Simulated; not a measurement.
# Charge state +4 of Si_i (6-fold void) in Si3N4 (P6_3/m), part 2 of 2

One charge state (+4) of a self-interstitial in Si3N4 (P6_3/m), run in a cell of 126 host atoms with 1 Si put in.

Plane-wave PAW DFT, PBEsol; relaxation and single points of a defect supercell at fixed charge in a uniform background.

So far: The starting structure; Relaxation, PBEsol.

## 2. Relaxation, PBEsol (continued)

Level of this step: plane-wave PAW DFT, PBEsol; relaxation of all atoms of a defect supercell at fixed charge in a uniform background; PAW set soft_1.

Relaxation path:

```csv
step,energy less that of the first step (eV),largest force component (eV/Å)
1,0.0000,3.2753
2,-3.1808,1.9263
3,-4.7749,0.2696
4,-4.8359,0.2628
5,-4.8732,0.3740
6,-4.9135,0.2180
7,-4.9381,0.5472
8,-5.0435,0.3756
9,-5.0544,0.5395
10,-4.9908,0.5556
11,-5.1289,0.1872
12,-5.1402,0.1193
13,-5.1453,0.0227
14,-5.1455,0.0037
```

Relaxation step 10 was tried and not accepted.

The atoms that moved most (Å, from the sites as typed, ahead of the random displacement, the mean shift of all atoms taken out):

```csv
atom,dx,dy,dz,length
N76,-0.179,-0.276,0.003,0.329
N117,0.179,0.275,-0.003,0.328
N112,-0.327,0.017,-0.003,0.327
N121,0.148,-0.292,-0.003,0.327
N84,0.326,-0.017,0.002,0.327
N69,-0.148,0.291,0.002,0.326
Si52,-0.059,0.055,-0.047,0.094
Si102,-0.078,-0.023,0.047,0.094
```

The largest force component ends at 0.0037 eV/Å, within the tolerance of 0.02 eV/Å. The energy fell by 5.15 eV, counted from the randomly displaced start.

Neighbours of Si127 at the end:

```csv
atom,distance (Å)
N76,2.203
N121,2.206
N112,2.206
N117,2.207
N84,2.208
N69,2.209
Si88,2.859
Si52,2.859
Si102,2.860
Si43,2.860
Si57,2.861
Si93,2.861
```

## 3. Levels and charges at this geometry

The relaxed structure is kept and the sampling changed to a 2×2×2 shifted mesh. This run also reports how far each state near the gap is spread.

The sampling is now a 2×2×2 shifted mesh.

qp4.point/input.yaml

```yaml
crystal:
  checkpoint: "../qp4.relax_smeared.run"
  host: checkpoint
total_charge: 4
basis:
  ecutwfc: 420
  xc_grid: 2
hamiltonian:
  xc: pbesol
  pseudopotentials: { kind: paw, paw: { folder: soft_1 }, xc_functional: pbe }
kpoints:
  mp_grid: { grid: [2, 2, 2], shift: [0.5, 0.5, 0.5] }
scf:
  occupations: { method: fermi_dirac, width: 0.01 }
  max_iter: 80
output:
  forces: true
  eigenvalues: true
  charged_corrections:
    epsilon: [4.29, 4.29, 4.37]
    static_epsilon: [8.29, 8.29, 8.25]
    defect_position: [0.0, 1.0, 0.666667]
  eigenstates: { localisation: true }
  populations: true
  band_densities: [{ bands: [v1, v1] }, { bands: [c1, c1] }]
  write_density: true
  write_potential: true
  volumetric_format: npy
checkpoint:
  read: "../qp4.relax_smeared.run"
  write: "../qp4.point.run"
  compress: false
  write_wavefunctions: false
  write_every: 100000
```

The run is started by

```sh
> dft run input.yaml --threads 4 --pin off --max-ram 15073MiB --backend cpu --events-out ev --progress --plain --runs-dir out
```

Numbers of over 12 decimals in the logs are rounded to 6 here.

Log:

```text
[...]
crystal.checkpoint: the structure is that of <dir>, a `relax` run, at its step 14: its result, under pbesol at a charge of 4 e; 127 atoms read, 0 with a starting moment; crystal.structure_sha256 for this input is
[...]
Crystal: 127 atoms, lattice volume = 1318.628 Å³
Basis set: ecut = 420 eV, 25805 PW (Γ), exchange–correlation on 180×180×120 points (8 copies of the dense FFT grid, shifted against one another)
Bands: 415, of which v1, the nominal top of the filled ones, is band 288 counted from 1 (287 counted from 0)
Symmetry: 1 space group operations
[...]
k-points: 4 of 8 (time reversal used)
[...]
iter 1 solved again at ethr=1.54e-7 eV; its pass at ethr=3.10e-3 eV (dr2=8.89e-4 eV) is discarded
[...]
SCF iter   6: F=-61617.839983 eV  HF=-61617.839983 eV  |F-HF|=1.46e-8  |Δ(HF+E_count)|=   2.64e-9  Δρ=1.30e-6  dr2=2.11e-8  ethr=1.74e-11  ⟨swp⟩=14.5  Hψ=10952  notcnv=0
SCF 1 converged in 6 iterations: F = -61617.839983 eV  dr2 = 2.11e-8
[...]
SCF converged after 6 iterations
Free energy (F): -61617.839983 eV
[...]
Internal energy: -61617.839983 eV  (E = F + TS)
E sigma→0 (E₀):  -61617.839983 eV
Fermi energy:    8.437879 eV
[...]
--- Forces (eV/Å), atoms counted from 1 ---
  atom   1  Si    -0.00452929     0.00414085     0.00287961
  atom   2  Si     0.00078646    -0.00252083     0.00070954
  [... 49 atoms left out ...]
  atom  52  Si     0.00538479    -0.00828098     0.00244817
  [... 4 atoms left out ...]
  atom  57  Si     0.00710616     0.00557118     0.00693849
  [... 11 atoms left out ...]
  atom  69  N      0.00234494    -0.01285071    -0.01085908
  [... 6 atoms left out ...]
  atom  76  N      0.01244664     0.01774535    -0.00804323
  [... 7 atoms left out ...]
  atom  84  N     -0.01601759    -0.00346584    -0.00643295
  [... 17 atoms left out ...]
  atom 102  Si     0.00854567    -0.00451880    -0.00109191
  [... 9 atoms left out ...]
  atom 112  N      0.01722913     0.00464762     0.00839395
  [... 4 atoms left out ...]
  atom 117  N     -0.01190229    -0.01583065     0.00816186
  [... 3 atoms left out ...]
  atom 121  N     -0.00273529     0.01348452     0.01091947
  [... 5 atoms left out ...]
  atom 127  Si    -0.00047299    -0.00138548    -0.00081991
  max |Σ_I F_I| component: 1.66e-6 eV/Å
[...]
F Makov-Payne    = n/a  (the rows are of the electrons' constant alone; dft place-levels tells what screens the charge)
[...]
--- Band table (eV) ---
[...]
[... further k-points left out ...]
--- Löwdin populations: 127 sites ---
  site symbol       q [e]
     0     Si      2.6220
     1     Si      2.6235
  [... 49 atoms left out ...]
    51     Si      2.6594
  [... 4 atoms left out ...]
    56     Si      2.6594
  [... 11 atoms left out ...]
    68      N      5.7706
  [... 6 atoms left out ...]
    75      N      5.7701
  [... 7 atoms left out ...]
    83      N      5.7706
  [... 17 atoms left out ...]
   101     Si      2.6593
  [... 9 atoms left out ...]
   111      N      5.7705
  [... 4 atoms left out ...]
   116      N      5.7702
  [... 3 atoms left out ...]
   120      N      5.7704
  [... 5 atoms left out ...]
   126     Si      2.8872
  spilling = 0.013821 (of n_electrons = 576.000000)
--- Band densities, each state counted as filled ---
  window                                       electrons  max residual (eV)  cut levels
  bands: [v1, v1]                               2.000000             1.8e-9           0
  bands: [c1, c1]                               2.000000             1.6e-4           0
```

Run time: 3.2 min. Hardware: 4 threads of Arm Neoverse V2, shared host; peak memory 8.8 GiB; 13 min of CPU time.

The column dr2 measures how far the density is from self-consistency, as an energy; F and HF (Harris–Foulkes) agree once it is small.

Under PBEsol at a 2×2×2 shifted mesh the largest force component on this structure is 0.02 eV/Å.

States next to the filling edge at the first k-point, on the run's own zero (eigenstates.tsv). The participation number counts the atoms that a state is spread over, of 127; bands count from 0.

```csv
spin,band,energy (eV),occupation,participation,largest share on,share
both,282,7.791,2.00,53.1,N24,0.04
both,283,7.838,2.00,47.6,N21,0.04
both,284,7.952,2.00,31.2,N20,0.07
both,285,7.954,2.00,32.4,N22,0.06
both,286,7.982,2.00,52.5,N21,0.05
both,287,8.095,2.00,59.0,N39,0.03
both,288,8.674,0.00,7.3,Si127,0.31
both,289,10.543,0.00,4.4,Si127,0.46
both,290,12.387,0.00,20.1,Si127,0.18
both,291,12.420,0.00,18.3,Si127,0.19
both,292,12.658,0.00,44.9,Si52,0.04
```

Under PBEsol at the first k-point of a 2×2×2 shifted mesh, the highest filled state is spread over 59 of 127 atoms, and the lowest empty one, 0.58 eV above it, is spread over 7 of 127 atoms.

Valence electrons by atom (Löwdin), nearest atoms first, with the excess over far atoms of the same element, which can also hold differences between inequivalent host sites (the log counts sites from 0):

```csv
atom,distance from the centre (Å),electrons,excess
Si127,0.00,2.887,0.263
N84,2.20,5.771,-0.117
N117,2.21,5.770,-0.118
N76,2.21,5.770,-0.118
N121,2.21,5.770,-0.118
N69,2.21,5.771,-0.117
N112,2.21,5.770,-0.117
Si57,2.86,2.659,0.035
```

Smooth density of the highest filled band in the ac plane at fractional y = 0.000, through the centre, with atoms of Si and N within 0.45 Å of it.

Ten steps, logarithmic in the rise over the least value, from '0' (0.000 Å⁻³) to '9' (0.061 Å⁻³), each cell a mean:
```
0000010000122210000000268963200000000
0000111000000000000000148841000000000
0000110001233310000000259952100000000
0000000012466631000000358853210000000
0000000013479841000000234532100000000
1100000001269620000000001100000000001
1100000012379841000000123321000000001
0000000012478742000000256653200000000
1000000001345431000000369963210000001
1100000000011100000000148841000000001
1000000001123210000000269963100000001
0000000012356641000000257864200000000
0000000012479841000000134432100010000
0000000000258620000000011110000110000
0000000012479741000000011110000110000
0000110012468641000000134431000000000
0001221001345421011000247742100011000
0001221000122210011100136520000111000
0001221000122210011000147731000111000
0000110001245421000000246532100110000
0000110001257631000000123321000121000
0001111000136520001110012210000222100
0001111001257630001110123321000222100
0000000001246531000000246653100111000
```
Columns run along a (13.2 Å), rows up along c (8.7 Å). Atoms in or near the plane, at fractional coordinates: Si at (0.22, 0.09), Si at (0.78, 0.25), N at (0.67, 0.25), N at (0.33, 0.08), Si at (0.21, 0.41), Si at (0.78, 0.58), N at (0.67, 0.59), N at (0.33, 0.42), Si at (0.22, 0.76), Si at (0.79, 0.92), N at (0.67, 0.91), N at (0.33, 0.75), Si at (0.00, 0.67).

Smooth density of the lowest empty band in the ac plane at fractional y = 0.000, through the centre, with atoms of Si and N within 0.45 Å of it.

Values in Å⁻³, 13 rows by 16 columns, each cell a mean:
```
0.00 0.00 0.00 0.00 0.00 0.00 0.00 0.00 0.00 0.00 0.00 0.00 0.00 0.00 0.00 0.00
0.01 0.00 0.00 0.00 0.00 0.00 0.00 0.00 0.00 0.00 0.00 0.00 0.00 0.00 0.00 0.01
0.08 0.01 0.00 0.00 0.00 0.00 0.00 0.00 0.00 0.00 0.00 0.00 0.00 0.01 0.01 0.06
0.14 0.02 0.01 0.00 0.00 0.01 0.00 0.00 0.00 0.00 0.00 0.00 0.00 0.01 0.01 0.11
0.11 0.02 0.01 0.00 0.00 0.00 0.00 0.00 0.00 0.00 0.00 0.01 0.00 0.01 0.01 0.10
0.12 0.01 0.01 0.00 0.00 0.00 0.00 0.00 0.00 0.00 0.01 0.01 0.00 0.00 0.00 0.09
0.02 0.00 0.00 0.00 0.00 0.00 0.00 0.00 0.00 0.00 0.00 0.00 0.00 0.00 0.00 0.02
0.00 0.00 0.00 0.00 0.00 0.00 0.00 0.00 0.00 0.00 0.00 0.00 0.00 0.00 0.00 0.00
0.00 0.00 0.00 0.00 0.00 0.00 0.00 0.00 0.00 0.00 0.00 0.00 0.00 0.00 0.00 0.00
0.00 0.00 0.00 0.00 0.00 0.00 0.00 0.00 0.00 0.00 0.00 0.00 0.00 0.00 0.00 0.00
0.00 0.00 0.00 0.00 0.00 0.00 0.00 0.00 0.00 0.00 0.00 0.00 0.00 0.00 0.00 0.00
0.00 0.00 0.00 0.00 0.00 0.00 0.00 0.00 0.00 0.00 0.00 0.00 0.00 0.00 0.00 0.00
0.00 0.00 0.00 0.00 0.00 0.00 0.00 0.00 0.00 0.00 0.00 0.00 0.00 0.00 0.00 0.00
```
Columns run along a (13.2 Å), rows up along c (8.7 Å). Atoms in or near the plane, at fractional coordinates: Si at (0.22, 0.09), Si at (0.78, 0.25), N at (0.67, 0.25), N at (0.33, 0.08), Si at (0.21, 0.41), Si at (0.78, 0.58), N at (0.67, 0.59), N at (0.33, 0.42), Si at (0.22, 0.76), Si at (0.79, 0.92), N at (0.67, 0.91), N at (0.33, 0.75), Si at (0.00, 0.67).

Valence density in the ac plane at fractional y = 0.000, through the centre, with atoms of Si and N within 0.45 Å of it. It is the smooth field of the valence electrons, not physical close to the nuclei.

Ten even steps from '0' (0.0 e/Å³) to '9' (3.5 e/Å³), each cell a mean:
```
0000000000000000000000136631000000000
0000000000000000000000159962100000000
0000000000000000000000148952100000000
0000001000112100000000024421000100000
0000000001246520000000001100001110000
0000010001389831000000000000000110000
0000011001379730000000000000000110000
0000001000134310000000012210001100000
0000011000001000000000137731000100000
0000111000000000000000159962100100000
0000011000000000000000148852100100000
0000011000112100000000013321000000000
0000000001258520000000000000000000000
0000000001489830000000000000000000000
0000000001368620000000000000000000000
0000000001123210000000012110000000000
0000001000000000000000136631000000000
0000001000000000000000169962100000000
0000000000000000000000159842100000000
0000001000112100000000023321000000000
0000000001257520000000000000001000000
0000000001389831000000000000000000000
0000000001369730000000000000001000000
0000000000123310000000011110001000000
```
Columns run along a (13.2 Å), rows up along c (8.7 Å). Atoms in or near the plane, at fractional coordinates: Si at (0.22, 0.09), Si at (0.78, 0.25), N at (0.67, 0.25), N at (0.33, 0.08), Si at (0.21, 0.41), Si at (0.78, 0.58), N at (0.67, 0.59), N at (0.33, 0.42), Si at (0.22, 0.76), Si at (0.79, 0.92), N at (0.67, 0.91), N at (0.33, 0.75), Si at (0.00, 0.67).

## 4. What came out

| Property | Result |
| --- | --- |
| charge | +4 |
| total moment | none, the run has no spin polarisation |
| energy gained in the first finished relaxation of this state as set up | 5.15 eV, from the start as set up |
| largest displacement from the places given at the start | 0.33 Å |
| neighbours of Si127 | N 2.20, N 2.21, N 2.21, N 2.21, N 2.21, N 2.21 Å |
| highest filled state at the first k-point | spread over 59 of 127 atoms |
| lowest empty state at the first k-point | 0.58 eV above it, spread over 7 of 127 atoms |

What this shows: At charge +4 the cell relaxes by 5.15 eV from its start (a figure that depends in part on that start) in its first finished relaxation; after the last one (PBEsol) atoms stand up to 0.33 Å from the places given at the start; at the first k-point the highest filled state is spread over 59 of 127 atoms and the lowest empty one lies 0.58 eV above it. The energy fell by 5.146 eV from the randomly displaced start; against the sites as typed, N76 ends farthest off, by 0.33 Å, once the mean shift is taken out. Fixed occupations did not converge here, and a width of 0.01 eV did. What this leaves open: the images are only 8.7 Å apart; PBEsol makes the gap too small and tends to spread out bound carriers.

[Logs are printed without paths, hosts, clocks, repeated set-up lines and the standing remarks that a program may print on its own settings, such as how far it seeks lower states.]

[Hosts, paths, dates, database ids (printed as entryN), source tags and the programs' standing remarks are cut or masked in the printed files.]

[A defect's name tells the site on which it was built; relaxed atoms can leave that site.]

[For some hosts the program warned that the k-mesh of the response run may be too coarse for force constants and the static dielectric constant; such warnings are not shown here.]
